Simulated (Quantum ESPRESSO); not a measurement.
# Bands by layer and vacuum level of the (110) face of CsCl-type AlCo (8-atom slab), part 3 of 4

How far below the vacuum do the levels of the (110) face of CsCl-type AlCo (8-atom slab) lie, and where along the normal do they sit?

Quantum ESPRESSO 7.5; DFT, PBEsol, plane waves, ultrasoft GBRV pseudopotentials, scalar-relativistic.

So far: Starting point; Relaxing the atoms; Self-consistent run; Planar potential and vacuum level.

## 5. Projected DOS and spectra

projwfc.x splits the states by atom and shell, which the spectra need, since each shell has its own cross section.

projwfc.in reads:

```
&projwfc
  prefix = 'pes'
  outdir = './tmp'
  filpdos = 'pes'
  ngauss = 0
  degauss = 0.01102
  DeltaE = 0.05
  Emin = -27.85
  Emax = 14.15
/
```

Run with:

```
> OMP_NUM_THREADS=1 mpirun -n 4 projwfc.x -in projwfc.in > projwfc.out
```

Output:

```text
[banner, memory and clock lines left out]
Program PROJWFC v.7.5 starts

          URL

     ./tmp/pes.save/

     IMPORTANT: XC functional enforced from input :
     Exchange-correlation= PBESOL
                           (   1   4  10   8   0   0   0)
     Any further DFT definition will be discarded
     Please, verify this is what you really want

     Check: negative core charge=   -0.000014

     negative rho (up, down):  1.111E-04 1.111E-04

     Gaussian broadening (read from input): ngauss,degauss=   0    0.011020

     Calling projwave ....
     one sub-group per band group will be used

     linear algebra parallelized on   4 procs

  Problem Sizes
  natomwfc =           68
  nx       =           34
  nbnd     =           50
  nkstot   =           96
  npwx     =         1819
  nkb      =          108

     Atomic states used for projection
     (read from pseudopotential files):

     state #   1: atom   1 (Al ), wfc  1 (l=0 m= 1)
     state #   2: atom   1 (Al ), wfc  2 (l=1 m= 1)
     state #   3: atom   1 (Al ), wfc  2 (l=1 m= 2)
     state #   4: atom   1 (Al ), wfc  2 (l=1 m= 3)
     state #   5: atom   2 (Co ), wfc  1 (l=0 m= 1)
     state #   6: atom   2 (Co ), wfc  2 (l=1 m= 1)
     state #   7: atom   2 (Co ), wfc  2 (l=1 m= 2)
     state #   8: atom   2 (Co ), wfc  2 (l=1 m= 3)
     state #   9: atom   2 (Co ), wfc  3 (l=2 m= 1)
     state #  10: atom   2 (Co ), wfc  3 (l=2 m= 2)
     state #  11: atom   2 (Co ), wfc  3 (l=2 m= 3)
     state #  12: atom   2 (Co ), wfc  3 (l=2 m= 4)
     state #  13: atom   2 (Co ), wfc  3 (l=2 m= 5)
     state #  14: atom   2 (Co ), wfc  4 (l=0 m= 1)
     state #  15: atom   2 (Co ), wfc  5 (l=1 m= 1)
     state #  16: atom   2 (Co ), wfc  5 (l=1 m= 2)
     state #  17: atom   2 (Co ), wfc  5 (l=1 m= 3)
     state #  18: atom   3 (Al ), wfc  1 (l=0 m= 1)
     state #  19: atom   3 (Al ), wfc  2 (l=1 m= 1)
     state #  20: atom   3 (Al ), wfc  2 (l=1 m= 2)
     state #  21: atom   3 (Al ), wfc  2 (l=1 m= 3)
     state #  22: atom   4 (Co ), wfc  1 (l=0 m= 1)
     state #  23: atom   4 (Co ), wfc  2 (l=1 m= 1)
     state #  24: atom   4 (Co ), wfc  2 (l=1 m= 2)
[...]
state #  35: atom   5 (Al ), wfc  1 (l=0 m= 1)
     state #  36: atom   5 (Al ), wfc  2 (l=1 m= 1)
     state #  37: atom   5 (Al ), wfc  2 (l=1 m= 2)
     state #  38: atom   5 (Al ), wfc  2 (l=1 m= 3)
[...]
state #  52: atom   7 (Al ), wfc  1 (l=0 m= 1)
     state #  53: atom   7 (Al ), wfc  2 (l=1 m= 1)
     state #  54: atom   7 (Al ), wfc  2 (l=1 m= 2)
     state #  55: atom   7 (Al ), wfc  2 (l=1 m= 3)
[...]
state #  61: atom   8 (Co ), wfc  3 (l=2 m= 2)
     state #  62: atom   8 (Co ), wfc  3 (l=2 m= 3)
     state #  63: atom   8 (Co ), wfc  3 (l=2 m= 4)
     state #  64: atom   8 (Co ), wfc  3 (l=2 m= 5)
     state #  65: atom   8 (Co ), wfc  4 (l=0 m= 1)
     state #  66: atom   8 (Co ), wfc  5 (l=1 m= 1)
     state #  67: atom   8 (Co ), wfc  5 (l=1 m= 2)
     state #  68: atom   8 (Co ), wfc  5 (l=1 m= 3)

 k =   0.0000000000  0.0000000000  0.0000000000
==== e(   1) =   -91.97625 eV ====
     psi = 0.475*[#  22]+0.475*[#  39]+0.007*[#  18]+0.007*[#  35]+0.007*[#  19]
          +0.007*[#  36]+0.006*[#   2]+0.006*[#  53]+0.002*[#   1]+0.002*[#  52]
          +0.002*[#  15]+0.002*[#  66]
    |psi|^2 = 1.000
==== e(   2) =   -91.97262 eV ====
     psi = 0.485*[#  22]+0.485*[#  39]+0.008*[#  19]+0.008*[#  36]+0.003*[#   2]
          +0.003*[#  53]+0.002*[#  31]+0.002*[#  48]+0.002*[#  32]+0.002*[#  49]

    |psi|^2 = 1.000
==== e(   3) =   -91.72989 eV ====
     psi = 0.481*[#   5]+0.481*[#  56]+0.012*[#  19]+0.012*[#  36]+0.003*[#   1]
          +0.003*[#  32]+0.003*[#  49]+0.003*[#  52]
    |psi|^2 = 1.000
==== e(   4) =   -91.72989 eV ====
     psi = 0.484*[#   5]+0.484*[#  56]+0.007*[#  19]+0.007*[#  36]+0.004*[#   1]
          +0.004*[#  52]+0.003*[#  18]+0.003*[#  35]
    |psi|^2 = 1.000
==== e(   5) =   -55.45584 eV ====
     psi = 0.493*[#  25]+0.493*[#  42]+0.005*[#  21]+0.005*[#  38]+0.001*[#   8]
          +0.001*[#  59]
    |psi|^2 = 1.000
==== e(   6) =   -55.43712 eV ====
     psi = 0.494*[#  23]+0.494*[#  40]+0.004*[#  19]+0.004*[#  36]
    |psi|^2 = 1.000
==== e(   7) =   -55.43379 eV ====
     psi = 0.495*[#  25]+0.495*[#  42]+0.003*[#  21]+0.003*[#  38]+0.001*[#   8]
          +0.001*[#  59]
    |psi|^2 = 1.000
==== e(   8) =   -55.41601 eV ====
     psi = 0.497*[#  24]+0.497*[#  41]+0.002*[#  33]+0.002*[#  50]+0.001*[#  20]
          +0.001*[#  37]
    |psi|^2 = 1.000
==== e(   9) =   -55.41511 eV ====
     psi = 0.497*[#  23]+0.497*[#  40]
    |psi|^2 = 1.000
==== e(  10) =   -55.41195 eV ====
     psi = 0.497*[#  24]+0.497*[#  41]+0.003*[#  33]+0.003*[#  50]
    |psi|^2 = 1.000
==== e(  11) =   -55.28026 eV ====
     psi = 0.497*[#   7]+0.497*[#  58]+0.003*[#  16]+0.003*[#  67]
    |psi|^2 = 1.000
==== e(  12) =   -55.28026 eV ====
     psi = 0.497*[#   7]+0.497*[#  58]+0.003*[#  16]+0.003*[#  67]
    |psi|^2 = 1.000
==== e(  13) =   -55.15385 eV ====
     psi = 0.494*[#   8]+0.494*[#  59]+0.004*[#   4]+0.004*[#  55]+0.001*[#  25]
          +0.001*[#  42]
    |psi|^2 = 1.000
==== e(  14) =   -55.15379 eV ====
     psi = 0.494*[#   8]+0.494*[#  59]+0.004*[#   4]+0.004*[#  55]+0.001*[#  25]
          +0.001*[#  42]
    |psi|^2 = 1.000
==== e(  15) =   -55.10908 eV ====
     psi = 0.497*[#   6]+0.497*[#  57]
    |psi|^2 = 1.000
==== e(  16) =   -55.10900 eV ====
     psi = 0.496*[#   6]+0.496*[#  57]
    |psi|^2 = 1.000
[...]
psi = 0.160*[#  18]+0.160*[#  35]+0.147*[#  31]+0.147*[#  48]+0.058*[#  14]
          +0.058*[#  65]+0.057*[#   1]+0.057*[#  52]+0.025*[#   2]+0.025*[#  53]
          +0.023*[#  15]+0.023*[#  66]+0.010*[#  22]+0.010*[#  39]+0.007*[#  19]
          +0.007*[#  36]+0.006*[#  32]+0.006*[#  49]+0.002*[#   5]+0.002*[#  56]

[...]
psi = 0.109*[#   1]+0.109*[#  52]+0.095*[#  14]+0.095*[#  65]+0.091*[#  19]
          +0.091*[#  36]+0.085*[#  32]+0.085*[#  49]+0.046*[#  18]+0.046*[#  35]
          +0.039*[#  31]+0.039*[#  48]+0.009*[#   2]+0.009*[#  53]+0.008*[#   5]
          +0.008*[#  56]+0.007*[#  15]+0.007*[#  66]+0.004*[#  22]+0.004*[#  39]
          +0.002*[#   9]+0.002*[#  26]+0.002*[#  43]+0.002*[#  60]
[...]
psi = 0.146*[#   1]+0.146*[#  52]+0.109*[#  32]+0.109*[#  49]+0.090*[#  19]
          +0.090*[#  36]+0.080*[#  14]+0.080*[#  65]+0.020*[#   9]+0.020*[#  60]
          +0.014*[#  18]+0.014*[#  35]+0.012*[#  15]+0.012*[#  66]+0.007*[#  31]
          +0.007*[#  48]+0.007*[#  26]+0.007*[#  43]+0.004*[#   5]+0.004*[#  56]
          +0.003*[#   2]+0.003*[#  53]+0.002*[#  22]+0.002*[#  23]+0.002*[#  39]
[...]
+0.001*[#  42]
[...]
+0.001*[#  42]
[...]
psi = 0.497*[#   6]+0.497*[#  57]
[...]
psi = 0.496*[#   6]+0.496*[#  57]
[...]
+0.005*[#  68]+0.002*[#   5]+0.002*[#  56]
[...]
+0.002*[#  43]+0.002*[#  60]
[...]
+0.001*[#  12]+0.001*[#  63]
[...]
+0.002*[#  49]+0.001*[#  21]+0.001*[#  38]
[...]
+0.001*[#  32]+0.001*[#  39]+0.001*[#  49]
[...]
+0.003*[#  32]+0.003*[#  49]+0.002*[#   2]+0.002*[#  53]
[...]
+0.001*[#  52]+0.001*[#   9]+0.001*[#  60]
[...]
+0.003*[#  32]+0.003*[#  49]+0.002*[#  19]+0.002*[#  36]
[...]
+0.002*[#  55]+0.001*[#   1]+0.001*[#  52]
[...]
+0.003*[#  68]
[...]
+0.002*[#  36]+0.002*[#   4]+0.002*[#  55]
[...]
+0.003*[#   3]+0.003*[#  54]
[...]
+0.003*[#   3]+0.003*[#  54]+0.002*[#  33]+0.002*[#  50]
[...]
+0.059*[#  61]+0.021*[#  27]+0.021*[#  44]
[...]
+0.005*[#  60]
[...]
+0.018*[#  64]
[...]
+0.001*[#  62]
[...]
+0.002*[#  15]+0.002*[#  22]+0.002*[#  39]+0.002*[#  66]
[...]
k =   0.0000000000  0.1414213124  0.0000000000
[...]
+0.001*[#  35]+0.001*[#  65]+0.001*[#  34]+0.001*[#  51]
[...]
psi = 0.497*[#  24]+0.497*[#  41]+0.002*[#  33]+0.002*[#  50]
[...]
psi = 0.497*[#  24]+0.497*[#  41]+0.003*[#  33]+0.003*[#  50]
[...]
psi = 0.497*[#   7]+0.497*[#  58]+0.003*[#  16]+0.003*[#  67]
[...]
psi = 0.497*[#   7]+0.497*[#  58]+0.003*[#  16]+0.003*[#  67]
[...]
psi = 0.497*[#   6]+0.497*[#  57]
[...]
psi = 0.496*[#   6]+0.496*[#  57]
[...]
+0.002*[#  20]+0.002*[#  37]+0.002*[#  33]+0.002*[#  50]
[...]
+0.002*[#   3]+0.002*[#  54]+0.002*[#  33]+0.002*[#  50]
[...]
+0.004*[#  32]+0.004*[#  49]+0.004*[#  28]+0.004*[#  45]
[...]
+0.001*[#  15]+0.001*[#  66]+0.001*[#  22]+0.001*[#  39]
[...]
k =   0.0000000000  0.2121319686  0.0000000000
[...]
psi = 0.496*[#   6]+0.496*[#  57]
[...]
+0.002*[#  21]+0.002*[#  23]+0.002*[#  38]+0.002*[#  40]
[...]
k =   0.0000000000  0.2828426248  0.0000000000
[...]
k =   0.0000000000 -0.3535532810  0.0000000000
[...]
+0.011*[#   9]+0.011*[# 
[... cut ...]
[#  67]+0.017*[#  10]+0.017*[#  61]+0.016*[#   1]+0.016*[#  52]
[...]
+0.001*[#   5]+0.001*[#  56]
[...]
+0.004*[#  19]+0.004*[#  36]+0.002*[#  27]+0.002*[#  44]
[...]
+0.005*[#  18]+0.005*[#  35]+0.004*[#  27]+0.004*[#  44]
[...]
+0.024*[#  51]+0.008*[#  17]+0.008*[#  68]
[...]
+0.006*[#   1]+0.006*[#   2]+0.006*[#  52]+0.006*[#  53]
[...]
+0.003*[#  15]+0.003*[#  66]+0.001*[#   3]+0.001*[#  54]
[...]
+0.004*[#  12]+0.004*[#  63]
[...]
+0.002*[#  54]+0.002*[#  15]+0.002*[#  66]
[...]
+0.001*[#  31]+0.001*[#  48]
[...]
+0.022*[#  62]+0.003*[#  28]+0.003*[#  45]
[...]
+0.005*[#  35]
[...]
+0.021*[#   2]+0.021*[#  53]+0.005*[#  27]+0.005*[#  44]
[...]
+0.032*[#  45]+0.002*[#  11]+0.002*[#  62]
[...]
+0.030*[#  55]+0.020*[#  13]+0.020*[#  64]
[...]
k =  -0.5000000000  0.0707106562  0.0000000000
[...]
+0.003*[#  48]+0.002*[#   3]+0.002*[#  54]
[...]
+0.003*[#  20]+0.003*[#  37]+0.003*[#  65]
[...]
+0.001*[#  50]
[...]
psi = 0.497*[#  24]+0.497*[#  41]+0.001*[#  19]+0.001*[#  36]
[...]
psi = 0.493*[#  25]+0.493*[#  42]+0.005*[#  23]+0.005*[#  40]
[...]
+0.001*[#  37]
[...]
psi = 0.303*[#  25]+0.303*[#  42]+0.194*[#  23]+0.194*[#  40]
[...]
+0.001*[#  49]
[...]
psi = 0.496*[#   7]+0.496*[#  58]+0.001*[#  19]+0.001*[#  36]
[...]
psi = 0.496*[#   7]+0.496*[#  58]+0.001*[#  19]+0.001*[#  36]
[...]
psi = 0.498*[#   8]+0.498*[#  59]+0.001*[#  25]+0.001*[#  42]
[...]
psi = 0.498*[#   8]+0.498*[#  59]+0.001*[#  25]+0.001*[#  42]
[...]
psi = 0.497*[#   6]+0.497*[#  57]+0.001*[#  20]+0.001*[#  37]
[...]
psi = 0.497*[#   6]+0.497*[#  57]
[...]
+0.002*[#  21]+0.002*[#  38]
[...]
+0.003*[#  56]+0.001*[#  17]+0.001*[#  68]
[...]
+0.002*[#   7]+0.002*[#  58]+0.001*[#  24]+0.001*[#  41]
[...]
+0.001*[#  21]+0.001*[#  38]
[...]
+0.003*[#  61]
[...]
+0.001*[#  56]
[...]
+0.001*[#  35]+0.001*[#  53]
[...]
+0.002*[#  33]+0.002*[#  50]+0.002*[#  27]+0.002*[#  44]
[...]
+0.001*[#   9]+0.001*[#  60]
[...]
psi = 0.195*[#  10]+0.195*[#  61]+0.137*[#  13]+0.137*[#  64]+0.057*[#  16]
[...]
|psi|^2 = 0.996
==== e(  30) =     0.64422 eV ====
     psi = 0.211*[#  28]+0.211*[#  45]+0.207*[#  11]+0.207*[#  62]+0.022*[#  34]
[...]
+0.005*[#  65]
    |psi|^2 = 0.990
==== e(  31) =     0.72991 eV ====
     psi = 0.257*[#  30]+0.257*[#  47]+0.181*[#  13]+0.181*[#  64]+0.023*[#   4]
[...]
+0.006*[#  16]+0.006*[#  67]+0.004*[#  33]+0.004*[#  50]
    |psi|^2 = 0.997
==== e(  32) =     1.10640 eV ====
     psi = 0.386*[#  27]+0.386*[#  44]+0.043*[#  16]+0.043*[#  67]+0.027*[#  19]
[...]
|psi|^2 = 0.991
==== e(  33) =     1.33107 eV ====
     psi = 0.315*[#  11]+0.315*[#  62]+0.046*[#  26]+0.046*[#  43]+0.035*[#  28]
[...]
|psi|^2 = 0.992
==== e(  34) =     1.38574 eV ====
     psi = 0.266*[#  26]+0.266*[#  43]+0.076*[#   9]+0.076*[#  60]+0.052*[#  11]
          +0.052*[#  62]+0.027*[#  32]+0.027*[#  49]+0.025*[#  12]+0.025*[#  63]
          +0.018*[#  14]+0.018*[#  65]+0.009*[#  31]+0.009*[#  48]+0.009*[#   3]
          +0.009*[#  54]+0.007*[#  29]+0.007*[#  46]+0.003*[#  34]+0.003*[#  51]
          +0.001*[#  28]+0.001*[#  45]
    |psi|^2 = 0.988
==== e(  35) =     1.56886 eV ====
     psi = 0.268*[#   9]+0.268*[#  60]+0.117*[#  26]+0.117*[#  43]+0.053*[#  11]
          +0.053*[#  62]+0.017*[#  12]+0.017*[#  63]+0.015*[#  28]+0.015*[#  45]
          +0.010*[#  34]+0.010*[#  51]+0.008*[#  29]+0.008*[#  46]+0.005*[#  14]
          +0.005*[#  65]+0.001*[#  31]+0.001*[#  48]+0.001*[#  20]+0.001*[#  37]

    |psi|^2 = 0.991
==== e(  36) =     1.86397 eV ====
     psi = 0.264*[#   9]+0.264*[#  60]+0.106*[#  26]+0.106*[#  43]+0.083*[#  29]
          +0.083*[#  46]+0.026*[#  11]+0.026*[#  62]+0.006*[#  32]+0.006*[#  49]
          +0.005*[#  28]+0.005*[#  45]+0.004*[#  14]+0.004*[#  65]+0.004*[#  12]
          +0.004*[#  63]
    |psi|^2 = 0.997
==== e(  37) =     2.11019 eV ====
     psi = 0.238*[#  28]+0.238*[#  45]+0.192*[#  11]+0.
```

It took 4.8 s on 4 MPI ranks of Arm Neoverse V1, shared host; 20 s of CPU time.

Numbers from this step:

| Item | Value |
| --- | --- |
| zero of energy | Fermi level |
| share of occupied states in no projected shell | 0.0087 of the occupied states in the window |
| DOS at the Fermi level | 5.311 states/eV/cell |

The DOS has structure finer than the step of the table below, so its rows give means over 0.5 eV, whole bins alone (the curve runs from -12.2 to 4.07 eV). Peaks (eV: height): total -0.83: 21.4; Co 3d -0.83: 19.4; Al 3p -3.23: 1.68, -1.43: 1.16, 1.27: 0.901, 3.07: 0.905; Co 4p -6.03: 0.882, -1.73: 1.10, 1.27: 0.962, 3.77: 0.917; Al 3s -6.73: 0.474, -6.03: 0.535, -5.13: 0.703, 3.17: 0.490.

The DOS by E, zero at the Fermi level; means over each step; values in states/eV/cell:

```tsv
E (eV)	total	Co 3d	Al 3p	Co 4p	Al 3s	Co 4s
-11.0	9.1e-5	0	6.3e-6	5.9e-6	3.9e-5	3.9e-5
-10.5	0.160	1.0e-4	0.0166	0.0151	0.0635	0.0639
-10.0	0.455	6.0e-4	0.0767	0.0702	0.151	0.153
-9.5	0.498	0.00174	0.117	0.111	0.131	0.134
-9.0	0.691	0.00535	0.175	0.172	0.169	0.165
-8.5	0.876	0.00977	0.229	0.230	0.207	0.196
-8.0	1.16	0.0216	0.325	0.350	0.242	0.219
-7.5	1.01	0.0307	0.282	0.328	0.203	0.165
-7.0	1.44	0.0718	0.371	0.472	0.310	0.208
-6.5	1.63	0.109	0.394	0.549	0.368	0.201
-6.0	2.03	0.204	0.433	0.749	0.467	0.169
-5.5	2.13	0.407	0.451	0.602	0.512	0.148
-5.0	2.57	0.681	0.571	0.571	0.574	0.158
-4.5	2.49	0.814	0.651	0.420	0.419	0.172
-4.0	2.69	0.913	0.802	0.446	0.260	0.254
-3.5	3.83	1.70	1.14	0.512	0.150	0.304
-3.0	5.96	3.33	1.49	0.650	0.145	0.285
-2.5	7.04	4.82	1.28	0.645	0.0892	0.102
-2.0	8.90	6.84	0.940	0.674	0.144	0.185
-1.5	13.9	11.4	1.10	0.936	0.169	0.204
-1.0	18.2	16.2	0.814	0.779	0.0626	0.155
-0.5	14.6	13.1	0.531	0.714	0.0270	0.108
0.0	6.00	4.58	0.519	0.693	0.0312	0.139
0.5	3.81	2.58	0.448	0.586	0.0323	0.144
1.0	4.20	2.55	0.649	0.756	0.0801	0.136
1.5	3.31	1.66	0.682	0.773	0.0852	0.0915
2.0	2.07	0.827	0.555	0.566	0.0554	0.0524
2.5	1.61	0.524	0.514	0.468	0.0503	0.0382
3.0	2.49	0.605	0.678	0.596	0.339	0.225
3.5	2.74	0.554	0.549	0.705	0.317	0.533
```

This run's widths, added to any smearing of the DOS itself: Gaussian 0.3 eV, Lorentzian 0.2 eV plus 0.03 an eV of depth. The intensity by binding energy, zero at the Fermi level; values in % of the maximum within 13 eV:

```tsv
binding energy (eV)	21.2 eV	40.8 eV	600 eV	1486.7 eV	8047.8 eV
-1	1.95	1.94	1.94	1.96	2.29
0	25.2	25.4	25.1	25.3	28.1
1	95.8	95.3	95.8	95.9	96.9
2	46.3	45.8	46.1	47.0	58.3
3	23.4	22.4	23.2	24.6	43.9
4	8.61	7.93	8.50	10.1	32.7
5	6.02	5.27	5.94	7.98	33.3
6	3.08	2.40	2.98	4.93	29.4
7	1.72	1.23	1.67	3.25	24.8
8	1.06	0.710	1.06	2.34	20.9
9	0.672	0.446	0.709	1.68	16.4
10	0.414	0.285	0.475	1.18	12.3
11	0.158	0.132	0.167	0.293	2.25
12	-	0.0938	0.106	0.149	0.792
```

Maxima picked by a test of local sharpness, so broad peaks and shoulders can be missing; peaks within 0.45 eV of a curve's cut are left out. Valence peaks, by row:

```tsv
photon energy (eV)	binding energy (eV)	height (% of the maximum within 13 eV)	main shell	its share (%)
21.2	0.853	100	Co 3d	98.94
40.8	0.853	100	Co 3d	99.53
600	0.853	100	Co 3d	99.25
1487	0.853	100	Co 3d	98.13
8048	8.053	21	Co 4s	56.82
8048	5.103	33.5	Al 3s	48.49
8048	3.053	43.99	Co 3d	40.46
8048	0.853	100	Co 3d	83.96
```

Shapes are the site's partial DOS without matrix elements, which overweights lines from ligand s bands. The intensity by emission energy less the core level's binding energy, zero at the Fermi level; read off at these points; values in % of the unpolarised maximum:

```tsv
emission energy less the core level's binding energy (eV)	Al K-beta	Al K-beta, E along x	Al K-beta, E along y	Al K-beta, E along z	Al L2,3	Co L-alpha
-12.00	1.16	1.26	1.15	1.07	0.890	0.202
-11.50	1.56	1.67	1.54	1.46	1.53	0.225
-11.00	2.41	2.53	2.35	2.33	4.29	0.253
-10.50	4.30	4.52	4.24	4.14	13.5	0.288
-10.00	7.31	7.98	7.52	6.42	23.1	0.334
-9.50	10.8	12.0	11.3	9.19	26.3	0.396
-9.00	15.1	16.2	15.1	14.0	32.6	0.484
-8.50	19.5	20.8	19.2	18.5	39.4	0.607
-8.00	22.8	25.3	23.0	20.2	41.3	0.778
-7.50	25.7	29.1	25.9	22.1	44.5	1.04
-7.00	29.6	33.4	28.7	26.7	57.7	1.46
-6.50	33.0	37.7	30.9	30.4	71.6	2.09
-6.00	36.1	43.7	33.2	31.3	83.6	3.09
-5.50	40.5	49.6	37.6	34.3	96.0	4.67
-5.00	47.3	56.8	45.1	40.0	97.3	6.55
-4.50	55.9	65.0	56.3	46.3	78.1	8.57
-4.00	68.2	78.9	73.2	52.5	53.2	11.7
-3.50	86.9	102	94.9	63.6	34.8	18.4
-3.13	98.0	114	103	77.3	29.0	25.9
-3.00	99.6	114	102	82.2	27.2	28.8
-2.93	99.9	114	101	84.7	26.2	30.5
-2.50	95.2	101	86.6	97.5	22.3	41.5
-2.00	84.5	75.3	73.2	105	27.5	59.5
-1.93	83.3	71.5	73.1	105	28.6	62.6
-1.50	77.1	54.4	79.1	97.7	27.8	83.7
-1.00	63.9	45.9	72.4	73.3	15.0	99.7
-0.50	46.0	35.6	52.5	48.7	7.10	82.9
0.00	26.8	19.0	31.7	27.2	3.56	41.5
0.50	10.7	7.60	12.4	10.8	0.868	14.1
1.00	4.72	3.78	5.20	4.86	0.334	5.57
```

Sums over each group's atoms; left-over states aren't shared out by site. Site centres, by row:

```tsv
group	element	shell	occupied states	centre of occupied part (eV)	centre up to the window's top (eV)
layer 1	Al	3s	0.6782	-5.217	-3.042
layer 1	Al	3p	1.544	-3.073	-1.17
layer 1	Co	4s	0.489	-4.824	-2.217
layer 1	Co	4p	1.253	-3.499	-1.352
layer 1	Co	3d	7.938	-1.36	-0.9417
layer 2	Al	3s	0.542	-6.363	-5.253
layer 2	Al	3p	1.573	-4.259	-3.093
layer 2	Co	4s	0.464	-5.609	-3.2
layer 2	Co	4p	1.342	-4.4	-2.48
layer 2	Co	3d	7.946	-1.704	-1.253
layer 3	Al	3s	0.542	-6.363	-5.253
layer 3	Al	3p	1.573	-4.259	-3.093
layer 3	Co	4s	0.464	-5.609	-3.2
layer 3	Co	4p	1.342	-4.4	-2.48
layer 3	Co	3d	7.946	-1.704	-1.253
other layers	Al	3s	0.6782	-5.217	-3.042
other layers	Al	3p	1.544	-3.073	-1.17
other layers	Co	4s	0.489	-4.824	-2.217
other layers	Co	4p	1.253	-3.499	-1.352
other layers	Co	3d	7.938	-1.36	-0.9417
```

[end of part 3 of 4]

[Logs are printed without paths, hosts, clocks, repeated set-up lines and the standing remarks that a program may print on its own settings, such as how far it seeks lower states.]

[Hosts, paths, dates, database ids (printed as entryN), source tags and the programs' standing remarks are cut or masked in the printed files.]

[Maps of the electrostatic potential energy from the unnamed code leave out the sawtooth potential of an applied field or a dipole correction, so their vacuum need not be flat; work functions include it.]
